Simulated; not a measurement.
## CdS (Hawleyite, F-43m): from the cell to its phonons

Wanted: phonon frequencies of CdS (Hawleyite, F-43m) and what follows from them.

Main program and level: unnamed code; DFT PBE, scalar-relativistic, plane waves, PAW.

### 1. The structure

The structure is cubic, space group F-43m (No. 216). The conventional cell has a = 5.833 Å, b = 5.833 Å, c = 5.833 Å, α = 90.00°, β = 90.00°, γ = 90.00°. Nearest to Cd lie 4 S at 2.53 Å. Nearest to S lie 4 Cd at 2.53 Å. Farther neighbours and most contacts between anions are not listed.

As a file:

```cif
data_structure
_symmetry_space_group_name_H-M 'F-43m'
_symmetry_Int_Tables_number 216
_cell_length_a 5.8330
_cell_length_b 5.8330
_cell_length_c 5.8330
_cell_angle_alpha 90.000
_cell_angle_beta 90.000
_cell_angle_gamma 90.000
_cell_volume 198.46
loop_
_atom_site_label
_atom_site_type_symbol
_atom_site_symmetry_multiplicity
_atom_site_Wyckoff_symbol
_atom_site_fract_x
_atom_site_fract_y
_atom_site_fract_z
_atom_site_occupancy
Cd1 Cd 4 a 0.00000 0.00000 0.00000 1
S1 S 4 d 0.25000 0.25000 0.75000 1
```

### 2. Bringing the structure to rest

The cell and atoms are relaxed, since residual forces and stress would shift the frequencies.

The input, input.yaml:

```yaml
crystal:
  lattice:
    - [0.0, 2.9165, 2.9165]
    - [2.9165, 0.0, 2.9165]
    - [2.9165, 2.9165, 0.0]
  atoms:
    - { symbol: Cd, position: [0.0, 0.0, 0.0] }
    - { symbol: S, position: [0.25, 0.25, 0.25] }
kpoints:
  mp_grid: { grid: [8, 8, 8] }
hamiltonian:
  xc: pbe
scf:
  occupations: { method: gaussian, width: 0.02 }
output:
  forces: true
  stress: true
  eigenvalues: true
relax:
  adjacent_minimum: "off"
  f_tol: 0.005
  max_steps: 80
  cell: { stress_tol: 0.05 }
```

The run is started by

```console
$ dft run input.yaml --threads 4 --pin off --max-ram 7168MiB --backend cpu --events-out ev --progress --plain --runs-dir out
```

Numbers of over 12 decimals in the logs are rounded to 6 here.

The log of the run:

```text
Engine: dft, x86_64-unknown-linux-gnu
Pseudopotentials: kind: paw
Pseudopotential: Cd, paw, valence charge 20, recommended cutoff 420 eV (normal), Cd.paw
Pseudopotential: S, paw, valence charge 6, recommended cutoff 420 eV (normal), S.paw
Functional definition: PBE
  parameter kappa = 0.804
  parameter beta = 0.066725
  exchange = pbe_x(kappa = kappa, mu = beta*pi^2/3)
  correlation = pbe_c(beta = beta)
Crystal: 2 atoms, lattice volume = 49.615 Å³
Basis set: ecut = 420 eV, 941 PW (Γ), exchange–correlation on 60×60×60 points (8 copies of the dense FFT grid, shifted against one another)
Bands: 17, of which v1, the nominal top of the filled ones, is band 13 counted from 1 (12 counted from 0)
Symmetry: 24 space group operations
Space group: F-43m (ITA 216), of the structure as read, at distance tolerance 3.7e-5 Å
k-points: 29 of 512 (time reversal used)
Non-local potential: Cd, projectors of the file, l = 0: 3, l = 1: 2, l = 2: 2, l = 3: 1
Non-local potential: S, projectors of the file, l = 0: 2, l = 1: 2, l = 2: 2
PAW form: soft (Blöchl's): semilocal exchange-correlation on the pseudo side does not see the compensation charge
PAW one-centre angular grid: Cd, 590 points (default); XC on 64 Gauss nodes
PAW one-centre angular grid: S, 110 points (default); XC on 64 Gauss nodes
Initial density: superposition of atomic densities (neutral atoms: chi_scale 0, normalization atom), corrected by the library's trained network
Initial wavefunctions: pseudopotential atomic-orbital guess
Functional: x = pbe(κ = 0.804, μ = 0.219515), c = pbe(β = 0.066725)
SCF iter   1: F=—  HF=-9157.807087 eV  |F-HF|=—  |Δ(HF+E_count)|=         —  Δρ=5.91e-4  dr2=2.14e-4  ethr=1.77e-3  ⟨swp⟩=5.8  Hψ=2517  notcnv=0
preconditioner: auto → none  [insulator: Δε(μ)=1.140 eV  Ē_g=12.375 eV  σ=0.020 eV  W_gap=1.00  n_scr=14 (ndim 8)  ℏωp=22.4 eV  f_vac=0.128  D(μ)=0.00/eV (n_scr^D=0)  ε∞_Penn≈4.3]
SCF iter   2: F=—  HF=-9157.807767 eV  |F-HF|=—  |Δ(HF+E_count)|=   6.80e-4  Δρ=3.29e-4  dr2=3.10e-5  ethr=8.22e-7  ⟨swp⟩=2.5  Hψ=1158  notcnv=0
SCF iter   3: F=—  HF=-9157.807796 eV  |F-HF|=—  |Δ(HF+E_count)|=   2.86e-5  Δρ=1.16e-4  dr2=3.04e-6  ethr=1.19e-7  ⟨swp⟩=2.0  Hψ=725  notcnv=0
SCF iter   4: F=—  HF=-9157.807816 eV  |F-HF|=—  |Δ(HF+E_count)|=   1.95e-5  Δρ=3.24e-5  dr2=2.43e-7  ethr=1.17e-8  ⟨swp⟩=2.0  Hψ=754  notcnv=0
iter 5 did not close the SCF: its close was put off for the readings that it lacked (scf_convergence_deferred on its scf_iter line)
SCF iter   5: F=-9157.807818 eV  HF=-9157.807818 eV  |F-HF|=4.51e-8  |Δ(HF+E_count)|=   1.92e-6  Δρ=6.87e-6  dr2=3.36e-8  ethr=9.33e-10  ⟨swp⟩=2.0  Hψ=754  notcnv=0
SCF iter   6: F=-9157.807818 eV  HF=-9157.807818 eV  |F-HF|=2.57e-9  |Δ(HF+E_count)|=   5.97e-8  Δρ=2.92e-6  dr2=2.97e-9  ethr=1.29e-10  ⟨swp⟩=2.0  Hψ=1740  notcnv=0
SCF 1 converged in 6 iterations: F = -9157.807818 eV  dr2 = 2.97e-9
  greatest PAW one-centre occupation: 1.000 electrons in one spin orbital (limit 2), on the Cd atom at site 0 (counted from 0), in its partial waves of l = 0
relax step   1: F+E_penalty+E_count = -9157.80781762 eV  Δ(F+E_penalty+E_count) = +0.000e0 eV  max|allowed force component| = 1.434e-16 eV/Å  Δτ_max = 0.0000 Å  P = +2.848 GPa  Ω = 49.615 Å³  (6 SCF iters, dr2 threshold 1.00e-7 eV, accepted)
Crystal: 2 atoms, lattice volume = 51.912 Å³
Basis set: ecut = 420 eV, 965 PW (Γ), exchange–correlation on 60×60×60 points (8 copies of the dense FFT grid, shifted against one another)
Initial density: handed on by an earlier stage of this run
Initial wavefunctions: those handed on with the density
iter 1 solved again at ethr=4.34e-6 eV; its pass at ethr=3.10e-3 eV (dr2=1.13e-3 eV) is discarded
SCF iter   1: F=—  HF=-9157.828123 eV  |F-HF|=—  |Δ(HF+E_count)|=         —  Δρ=1.27e-3  dr2=1.16e-3  ethr=4.34e-6  ⟨swp⟩=1.4  Hψ=3045  notcnv=0
preconditioner: auto → none  [insulator: Δε(μ)=1.040 eV  Ē_g=12.180 eV  σ=0.020 eV  W_gap=1.00  n_scr=14 (ndim 8)  ℏωp=21.9 eV  f_vac=0.146  D(μ)=0.00/eV (n_scr^D=0)  ε∞_Penn≈4.2]
SCF iter   2: F=—  HF=-9157.827932 eV  |F-HF|=—  |Δ(HF+E_count)|=   1.91e-4  Δρ=4.83e-4  dr2=1.38e-4  ethr=4.34e-6  ⟨swp⟩=2.0  Hψ=819  notcnv=0
SCF iter   3: F=—  HF=-9157.827926 eV  |F-HF|=—  |Δ(HF+E_count)|=   6.20e-6  Δρ=2.61e-4  dr2=3.14e-5  ethr=5.33e-7  ⟨swp⟩=2.7  Hψ=719  notcnv=0
SCF iter   4: F=—  HF=-9157.827934 eV  |F-HF|=—  |Δ(HF+E_count)|=   8.40e-6  Δρ=7.12e-5  dr2=1.94e-6  ethr=1.21e-7  ⟨swp⟩=2.0  Hψ=737  notcnv=0
SCF iter   5: F=-9157.827934 eV  HF=-9157.827934 eV  |F-HF|=1.66e-7  |Δ(HF+E_count)|=   5.53e-8  Δρ=1.77e-5  dr2=1.14e-7  ethr=7.69e-10  ⟨swp⟩=2.8  Hψ=1939  notcnv=0
SCF 2 converged in 5 iterations: F = -9157.827934 eV  dr2 = 1.14e-7
relax step   2: F+E_penalty+E_count = -9157.82793438 eV  Δ(F+E_penalty+E_count) = -2.012e-2 eV  max|allowed force component| = 6.939e-17 eV/Å  Δτ_max = 0.0000 Å  P = +0.141 GPa  Ω = 51.912 Å³  energy of the carried Pulay correction = -5.114e-4 eV  (5 SCF iters, dr2 threshold 2.00e-7 eV, accepted)
Crystal: 2 atoms, lattice volume = 52.038 Å³
iter 1 solved again at ethr=1.96e-8 eV; its pass at ethr=3.10e-3 eV (dr2=5.09e-6 eV) is discarded
SCF iter   1: F=—  HF=-9157.827973 eV  |F-HF|=—  |Δ(HF+E_count)|=         —  Δρ=6.41e-5  dr2=3.11e-6  ethr=1.96e-8  ⟨swp⟩=2.0  Hψ=2888  notcnv=0
preconditioner: auto → none  [insulator: Δε(μ)=1.041 eV  Ē_g=12.168 eV  σ=0.020 eV  W_gap=1.00  n_scr=14 (ndim 8)  ℏωp=21.8 eV  f_vac=0.140  D(μ)=0.00/eV (n_scr^D=0)  ε∞_Penn≈4.2]
SCF iter   2: F=—  HF=-9157.827967 eV  |F-HF|=—  |Δ(HF+E_count)|=   5.55e-6  Δρ=2.82e-5  dr2=4.51e-7  ethr=1.19e-8  ⟨swp⟩=2.0  Hψ=754  notcnv=0
SCF iter   3: F=—  HF=-9157.827968 eV  |F-HF|=—  |Δ(HF+E_count)|=   2.09e-7  Δρ=1.55e-5  dr2=1.18e-7  ethr=1.73e-9  ⟨swp⟩=2.5  Hψ=700  notcnv=0
SCF iter   4: F=-9157.827968 eV  HF=-9157.827968 eV  |F-HF|=2.72e-9  |Δ(HF+E_count)|=   9.24e-8  Δρ=4.40e-6  dr2=7.29e-9  ethr=1.92e-10  ⟨swp⟩=5.0  Hψ=2095  notcnv=0
SCF 3 converged in 4 iterations: F = -9157.827968 eV  dr2 = 7.29e-9
relax step   3: F+E_penalty+E_count = -9157.82796765 eV  Δ(F+E_penalty+E_count) = -3.327e-5 eV  max|allowed force component| = 7.401e-17 eV/Å  Δτ_max = 0.0000 Å  P = +0.012 GPa  Ω = 52.038 Å³  energy of the carried Pulay correction = -5.386e-4 eV  (4 SCF iters, dr2 threshold 5.00e-8 eV, accepted)
Initial wavefunctions: pseudopotential atomic-orbital guess (no wavefunctions were taken with the density)
iter 1 solved again at ethr=1.12e-7 eV; its pass at ethr=3.10e-3 eV (dr2=2.90e-5 eV) is discarded
SCF iter   1: F=—  HF=-9157.828466 eV  |F-HF|=—  |Δ(HF+E_count)|=         —  Δρ=9.87e-5  dr2=9.29e-7  ethr=1.12e-7  ⟨swp⟩=3.0  Hψ=3788  notcnv=0
preconditioner: auto → none  [insulator: Δε(μ)=1.042 eV  Ē_g=12.168 eV  σ=0.020 eV  W_gap=1.00  n_scr=14 (ndim 8)  ℏωp=21.8 eV  f_vac=0.140  D(μ)=0.00/eV (n_scr^D=0)  ε∞_Penn≈4.2]
SCF iter   2: F=—  HF=-9157.828470 eV  |F-HF|=—  |Δ(HF+E_count)|=   3.74e-6  Δρ=4.20e-5  dr2=2.40e-7  ethr=3.57e-9  ⟨swp⟩=2.0  Hψ=783  notcnv=0
SCF iter   3: F=—  HF=-9157.828470 eV  |F-HF|=—  |Δ(HF+E_count)|=   2.59e-7  Δρ=1.66e-5  dr2=4.20e-8  ethr=9.23e-10  ⟨swp⟩=2.0  Hψ=717  notcnv=0
SCF iter   4: F=—  HF=-9157.828470 eV  |F-HF|=—  |Δ(HF+E_count)|=   2.96e-8  Δρ=2.87e-6  dr2=3.03e-9  ethr=1.61e-10  ⟨swp⟩=2.0  Hψ=841  notcnv=0
SCF iter   5: F=—  HF=-9157.828470 eV  |F-HF|=—  |Δ(HF+E_count)|=  4.69e-10  Δρ=1.06e-6  dr2=1.64e-10  ethr=1.16e-11  ⟨swp⟩=2.0  Hψ=682  notcnv=0
SCF iter   6: F=-9157.828470 eV  HF=-9157.828470 eV  |F-HF|=7.28e-12  |Δ(HF+E_count)|=  3.24e-10  Δρ=1.11e-7  dr2=1.94e-12  ethr=1.00e-12  ⟨swp⟩=5.2  Hψ=2009  notcnv=0
SCF 4 converged in 6 iterations: F = -9157.828470 eV  dr2 = 1.94e-12
relax step   4: F+E_penalty+E_count = -9157.82847031 eV  Δ(F+E_penalty+E_count) = -5.027e-4 eV  max|allowed force component| = 7.980e-17 eV/Å  Δτ_max = 0.0000 Å  P = +0.006 GPa  Ω = 52.038 Å³  stress off target by 6.32e-3 GPa  SCF on the basis re-selected at this cell (its energy is not comparable with the rows above)  (6 SCF iters)
basis re-selected at this cell: Δ(F+E_penalty+E_count) = -5.027e-4 eV, ΔP = -0.006 GPa vs the last step (what re-selecting the basis moved, of the pressure what is left beyond the Pulay correction that the steps carried, after the strain that the cell walked since its last selection, with what the two solves' SCF thresholds leave and, on support functions, any second-order correction that the steps lacked; it is no m [...]
SCF converged after 6 iterations
Free energy (F): -9157.828470 eV
Harris-Foulkes:  -9157.828470 eV  (|F-HF|=7.28e-12)
Internal energy: -9157.828470 eV  (E = F + TS)
E sigma→0 (E₀):  -9157.828470 eV
Fermi energy:    6.775944 eV
--- Per-component energies (eV) ---
  E_band       = -520.638621
  E_kinetic    = 610.840230
  E_local      = -4082.749315  (includes V_loc(G=0)·N_el)
  E_nonlocal   = 62.198115
  E_hartree    = 1871.525527
  E_xc         = -273.397252
  E_vxc        = -308.430047  (∫ρ·V_xc dr)
  E_paw        = -4683.904915  (= ΣΔE_a)
  E_vpaw       = -545.548725  (= ΣTr[D̂ρ^β])
  E_aug_tail   = 0.000015  (compensation charges beyond the density's cutoff)
  E_ewald      = -2662.340875
  E_smearing   = -0.000000  (= −TS)
  E_closure    = -0.000000  (closes the sum)
  Σ components = -9157.828470   (vs F -9157.828470, Δ=0.00e0)
--- Forces (eV/Å), atoms counted from 1 ---
  atom   1  Cd     0.00000000    -0.00000000    -0.00000000
  atom   2  S     -0.00000000     0.00000000     0.00000000
  max |Σ_I F_I| component: 8.67e-17 eV/Å
--- Stress (GPa, compression-positive) ---
        0.006316      -0.000000       0.000000
       -0.000000       0.006316      -0.000000
        0.000000      -0.000000       0.006316
  P = ⅓ Tr σ = 0.0063 GPa (0.063 kbar)
--- Band table (eV; the first three rows and the last of 29) ---
  k-point 0: bands = [... 9 lower, -0.8898, 6.2549, 6.2549, 6.2549, 7.2966, 12.7865, 12.7865, 12.7865]
  k-point 1: bands = [... 9 lower, -0.8906, 5.2626, 6.1442, 6.1442, 8.1293, 12.5144, 12.9722, 12.9722]
  k-point 2: bands = [... 9 lower, -0.8858, 3.8771, 5.8940, 5.8940, 8.9297, 12.4743, 13.2632, 13.2632]
  k-point 28: bands = [... 9 lower, -0.3339, 2.5808, 4.1965, 4.2344, 11.4729, 11.6911, 13.3830, 14.2913]
--- Relaxed structure (3 steps of the walk, 3 accepted, 1 SCFs on fresh bases) ---
  F+E_penalty+E_count = -9157.82847031 eV   max|allowed force component| = 7.980e-17 eV/Å   (the final SCF, on the basis selected at the relaxed cell)
  cell:  # Å, volume = 52.0377 Å³
    - [0, 2.963211, 2.963211]
    - [2.963211, 0, 2.963211]
    - [2.963211, 2.963211, 0]
  atoms:
    - { symbol: Cd, position: [0, 0, 0] }
    - { symbol: S, position: [0.25, 0.25, 0.25] }
```

The job ended after 3.7 s (4 threads of AMD EPYC 7R43, shared host; peak memory 0.41 GiB).

The steps of the relaxation:

```tsv
step	energy less that of the first step (eV)	largest force component (eV/Å)	pressure (GPa)	volume (Å³)
1	0.0000	0.0000	2.85	49.62
2	-0.0201	0.0000	0.14	51.91
3	-0.0202	0.0000	0.01	52.04
4*	-0.0207	0.0000	0.01	52.04
```

Relaxation steps marked * repeat the geometry before them on a plane-wave basis chosen anew for their cell, so energy and pressure can jump there.

The run keeps the 24 symmetry operations that it works with, so distortions that break them were not tested.

```tsv
conventional cell, symmetrised	before	after	change
a (Å)	5.833	5.926	+1.6 %
b (Å)	5.833	5.926	+1.6 %
c (Å)	5.833	5.926	+1.6 %
volume (Å³/atom)	24.81	26.02	+4.9 %
```

The relaxed structure:

```xyz
2
Lattice="0.0000 2.9632 2.9632 2.9632 0.0000 2.9632 2.9632 2.9632 0.0000" Properties=species:S:1:pos:R:3 pbc="T T T"
Cd    0.0000    0.0000    0.0000
S     1.4816    1.4816    1.4816
```

Numbers from this step:

* pressure: 0.006316 GPa
* gap on the k-mesh: 1.042 eV
* volume per atom: 26.02 Å³
* direct gap on mesh: 1.042 eV

In this step the volume went from 24.81 to 26.02 Å³/atom.

### 3. Tight relaxation

Phonons need a cell at rest on their own settings, so the relaxation is repeated with tight tolerances on forces and stress, using the mesh and the filling of the phonon run that follows.

input.yaml, the sections that differ from step 2:

```yaml
crystal:
  lattice:
    - [0.0, 2.9632110722, 2.9632110722]
    - [2.9632110722, 0.0, 2.9632110722]
    - [2.9632110722, 2.9632110722, 0.0]
  atoms:
    - { symbol: Cd, position: [0.0, 0.0, 0.0] }
    - { symbol: S, position: [0.25, 0.25, 0.25] }
scf:
  occupations: { method: fixed }
relax:
  adjacent_minimum: "off"
  f_tol: 0.001
  max_steps: 60
  cell: { stress_tol: 0.01 }
# kpoints, hamiltonian, output: as in step 2
```

The log of the run:

```text
[...]
Crystal: 2 atoms, lattice volume = 52.038 Å³
Basis set: ecut = 420 eV, 965 PW (Γ), exchange–correlation on 60×60×60 points (8 copies of the dense FFT grid, shifted against one another)
Bands: 17, of which v1, the nominal top of the filled ones, is band 13 counted from 1 (12 counted from 0)
Symmetry: 24 space group operations
[...]
k-points: 29 of 512 (time reversal used)
[...]
k-point 28: bands = [... 9 lower, -0.3339, 2.5808, 4.1965, 4.2344, 11.4729, 11.6911, 13.3830, 14.2913]
--- Relaxed structure (1 steps of the walk, 1 accepted, 1 SCFs on fresh bases) ---
[...]
cell:  # Å, volume = 52.0377 Å³
    - [0.0, 2.9632110722, 2.9632110722]
    - [2.9632110722, 0.0, 2.9632110722]
    - [2.9632110722, 2.9632110722, 0.0]
  atoms:
    - { symbol: Cd, position: [0.0, 0.0, 0.0] }
    - { symbol: S, position: [0.25, 0.25, 0.25] }
[key lines of the parts left out:]
SCF converged after 5 iterations
Free energy (F): -9157.828470 eV
Fermi energy:    6.254903 eV
P = ⅓ Tr σ = 0.0063 GPa (0.063 kbar)
```

The job ended after 1.9 s (4 threads; peak memory 0.4 GiB; 6.4 s of CPU time).

Little changed from the start: no atom moved by 0.005 Å and no cell edge by 0.1 %.

The forces vanish by symmetry and the pressure is 0.006 GPa, within the tolerances set. The cell now holds 26.02 Å³/atom.

(Continued in part 2 of 2.)

[Logs are printed without paths, hosts, clocks, repeated set-up lines and the standing remarks that a program may print on its own settings, such as how far it seeks lower states.]

[Hosts, paths, dates, database ids (printed as entryN), source tags and the programs' standing remarks are cut or masked in the printed files.]
